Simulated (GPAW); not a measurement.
# Quasiparticle gap of CuCl (Nantokite) in GPAW, part 2 of 2

How does a plane-wave GW calculation on CuCl (Nantokite) run from the first input to the gap?

GPAW 26.7.0; PBE and many-body steps on it, plane waves. Known limits of the many-body steps: not at the basis limit; d shell near the gap, gap tends to lie low; coarse k mesh.

So far. Step 3 (Bands along the symmetry lines): The gap is 0.543 eV, as in the run before at this level. Step 4 (Empty states on the mesh, 6×6×6 mesh, 217 bands): On this mesh the gap is 0.543 eV.

The database entry behind the starting cell differs from later determinations by our own check (0.1 to 0.3 % short, probably kX units), so it need not match the best structure at ambient conditions.

### Step 5. Screening and self-energy, 6×6×6 mesh, 207 bands, screening to 175 eV

G0W0 replaces the xc potential by the self-energy, built once from these orbitals. Only a window of levels is corrected, while the sums run over the empty bands that the input names.

This step: G0W0 on PBE, plane waves, PAW.

run.py

```python
import json
import numpy as np
from gpaw.mpi import world
from gpaw.response.g0w0 import G0W0

gw = G0W0('full.gpw',
    filename='gw',
    kpts=[0],
    bands=(7, 11),
    ecut=175,
    nbands=207,
    integrate_gamma='WS',
    ppa=True)
gw.calculate()
res = {mode: {k: v for k, v in r.items() if k != 'sigma_eskwn'}
       for mode, r in gw.all_results.items()}

if world.rank == 0:
    with open('result.json', 'w') as f:
        json.dump(res, f, default=lambda x: x.tolist())
```

Run with:

```console
$ mpirun -n 8 gpaw python run.py
```

Numbers of over 12 decimals in the logs are rounded to 6 here.

The log of the run:

```text
Using integrator: PointIntegrator
FrequencyGridDescriptor(from 0.000+0.000j to 0.000+27.211j eV, 2 points)
Nonperiodic BCs:  [False False False]
Using integrator: PointIntegrator
FrequencyGridDescriptor(from 0.000+0.000j to 0.000+27.211j eV, 2 points)
Nonperiodic BCs:  [False False False]
  ___  _ _ _
 |   || | | |
 | | || | | |
 |__ ||_____|
 |___|

BZ k-points: Symmetries present (total): 24

  [... matrices ...]
216 k-points: 6 x 6 x 6 Monkhorst-Pack grid + [1/12,1/12,1/12]
16 k-points in the irreducible part of the Brillouin zone
       k-points in crystal coordinates                weights
   0:     0.00000000    0.00000000    0.00000000          1/216
   1:     0.16666667    0.16666667    0.00000000          6/216
   2:     0.16666667    0.16666667    0.16666667          8/216
   3:     0.33333333    0.16666667    0.16666667         12/216
   4:     0.33333333    0.33333333   -0.33333333         12/216
   5:     0.33333333    0.33333333    0.00000000          6/216
   6:     0.33333333    0.33333333    0.16666667         24/216
   7:     0.33333333    0.33333333    0.33333333          8/216
   8:     0.50000000    0.33333333   -0.33333333         24/216
   9:     0.50000000    0.33333333   -0.16666667         12/216
          ...
  15:     0.50000000    0.50000000    0.50000000          4/216

Distributing spins, k-points and bands (1 x 1 x 4) over 8 processes
Number of blocks: 1

Quasi particle states:
k-points (IBZ indices): [0]
Band range: (7, 11)
  [... matrices ...]
Computational parameters:
Plane wave cut-off: 175 eV
Number of bands: 207
Coulomb cutoff: None
Broadening: 0.1 eV

fxc modes: GW
Kernel: RPA
Using Godby-Needs plasmon-pole approximation:
  Fitting energy: i*E0, E0 = 1.000 Hartree
Summing all q:

Calculating screened Coulomb potential
No Coulomb truncation
FrequencyGridDescriptor(from 0.000+0.000j to 0.000+27.211j eV, 2 points)
Removing empty qpoint cache files...

Calculating chi0 body with:
    Ground state adapter containing:
    Number of spins: 1
    Number of kpoints: 216
    Number of irreducible kpoints: 16
    Number of completely occupied states: 9
    Number of partially occupied states: 9
    Occupied states memory: 1.8984375 M / cpu

    Linear response parametrization:
    q_c: [1.3877787807814457e-17, 1.3877787807814457e-17, 1.3877787807814457e-17]
    Number of frequency points: 2
    Planewave cutoff: 175.0
    Number of bands: 207
    Number of planewaves: 181
    Broadening (eta): 1e-06
    comm.size: 8
    kncomm.size: 8
    blockcomm.size: 1

    Memory estimate of potentially large arrays:
        chi0_wGG: 0.999786 M / cpu
Integrating chi0 body.

Symmetries of q_c:
    Direct symmetries (Uq -> q): 24
    Indirect symmetries (TUq -> q): 24
In total 48 allowed symmetries.

  [... matrices ...]
16 groups of equivalent kpoints. 92.592593% reduction.

Integral kind: response function
Integrating chi0 head and wings.

Symmetries of q_c:
    Direct symmetries (Uq -> q): 24
    Indirect symmetries (TUq -> q): 24
In total 48 allowed symmetries.

  [... matrices ...]
16 groups of equivalent kpoints. 92.592593% reduction.

Integral kind: response function wings

Calculating chi0 body with:
    Ground state adapter containing:
    Number of spins: 1
    Number of kpoints: 216
    Number of irreducible kpoints: 16
    Number of completely occupied states: 9
    Number of partially occupied states: 9
[... the further q-points ...]

Results:
f:      Occupation numbers
eps:     KS-eigenvalues [eV]
vxc:     KS vxc [eV]
exx:     Exact exchange [eV]
sigma:   Self-energies [eV]
dsigma:  Self-energy derivatives
Z:       Renormalization factors
qp:      QP-energies [eV]

k-point 0 (0): (0.000, 0.000, 0.000)                GW
band       f     eps     vxc     exx   sigma  dsigma       Z      qp
                                                                   GW
   7   1.000   4.357 -34.315 -42.094   6.772  -0.369   0.730   3.622
   8   1.000   4.357 -34.315 -42.094   6.772  -0.369   0.730   3.622
   9   0.000   4.899 -11.742  -7.470  -3.980  -0.221   0.819   5.139
  10   0.000  11.005 -11.809  -6.533  -4.551  -0.232   0.811  11.593
```

Run time: 3 min. Hardware: 8 MPI ranks of Intel Xeon Platinum 8488C (Sapphire Rapids), shared host; peak memory 2.7 GiB.

This step gave:

```yaml
g0w0_gap_on_the_points_computed: 1.517 eV
least_direct_g0w0_gap_on_the_computed_points: 1.517 eV
z_at_the_valence_top: 0.7304
z_at_the_conduction_bottom: 0.8193
starting_gap_on_the_mesh: 0.5426 eV
k_of_the_valence_top: 0, 0, 0
k_of_the_conduction_bottom: 0, 0, 0
```

The gap on the mesh goes from 0.54 eV to 1.52 eV, a correction of +0.97 eV.

Limits: finite bands, cutoff and mesh; d shell near the gap, gap tends to lie low; coarse k mesh. v1 is the top filled band, c1 the lowest empty one. The levels before and after the correction (eV, zero at the valence-band top of each column):

|  | conduction bottom | valence top |
| --- | --- | --- |
| Kohn-Sham | 0.54 | 0.00 |
| G0W0 | 1.52 | 0.00 |

|  | level | energy (eV) |
| --- | --- | --- |
| Kohn-Sham | Γ v2-v1 | 0.000 |
| Kohn-Sham | Γ c1 | 0.543 |
| Kohn-Sham | Γ c2 | 6.648 |
| G0W0 | Γ v2-v1 | 0.000 |
| G0W0 | Γ c1 | 1.517 |
| G0W0 | Γ c2 | 7.972 |

### Step 6. Where the time went

Times are wall times on 8 MPI ranks of Intel Xeon Platinum 8488C (Sapphire Rapids), shared host, good to a factor of about two.

| step | time | share | memory (GiB) |
| --- | --- | --- | --- |
| ground state | 6.8 s | 3 % | 1.3 |
| bands along the symmetry lines | 5.9 s | 3 % | 1.4 |
| empty states on the mesh | 8.2 s | 4 % | 2.1 |
| screening and self-energy | 3 min | 90 % | 2.7 |

### Step 7. Outcome

```
PBE gap              : 0.54 eV, direct
G0W0 gap on the mesh : 1.52 eV
GW settings          : 6×6×6 mesh, 207 bands, screening to 175 eV, Godby-Needs plasmon pole
known limits         : not at the basis limit; d shell near the gap, gap tends to lie low; coarse k mesh
```

G0W0 moves the gap on the mesh from 0.54 eV to 1.52 eV (+0.97 eV), with Z of 0.73 and 0.82 at the edges. Only 1 of the mesh's irreducible points was corrected, so a valley elsewhere could overtake. The dearest step here is «screening and self-energy». Bands and cutoff are finite, so the gap is not at the basis limit. The miss can reach some tenths of an eV and take either sign; the mesh is an error of its own. These stock PAW sets were not made for GW. In the G0W0 run levels were corrected at 1 k point alone, so a gap called «on the mesh» is the least over those, and an edge elsewhere would be missed. The 6×6×6 mesh is coarse for this cell, which bears on the long-range parts of exchange and screening. A d shell, filled or nearly so, lies near the gap. One-shot GW converges very slowly in bands there, not always from below, and on a semilocal start the gap tends to come out low; starts rich in exact exchange can overshoot instead.

[Paths, hosts, dates, memory and timing lines, banners, echoed tables and standing remarks are left out of the program output.]

[Logs are printed without paths, hosts, clocks, repeated set-up lines and the standing remarks that a program may print on its own settings, such as how far it seeks lower states.]

[Runs of the session that timed out or met a known fault of the program may be left out.]

[Hosts, paths, dates, database ids (printed as entryN), source tags and the programs' standing remarks are cut or masked in the printed files.]
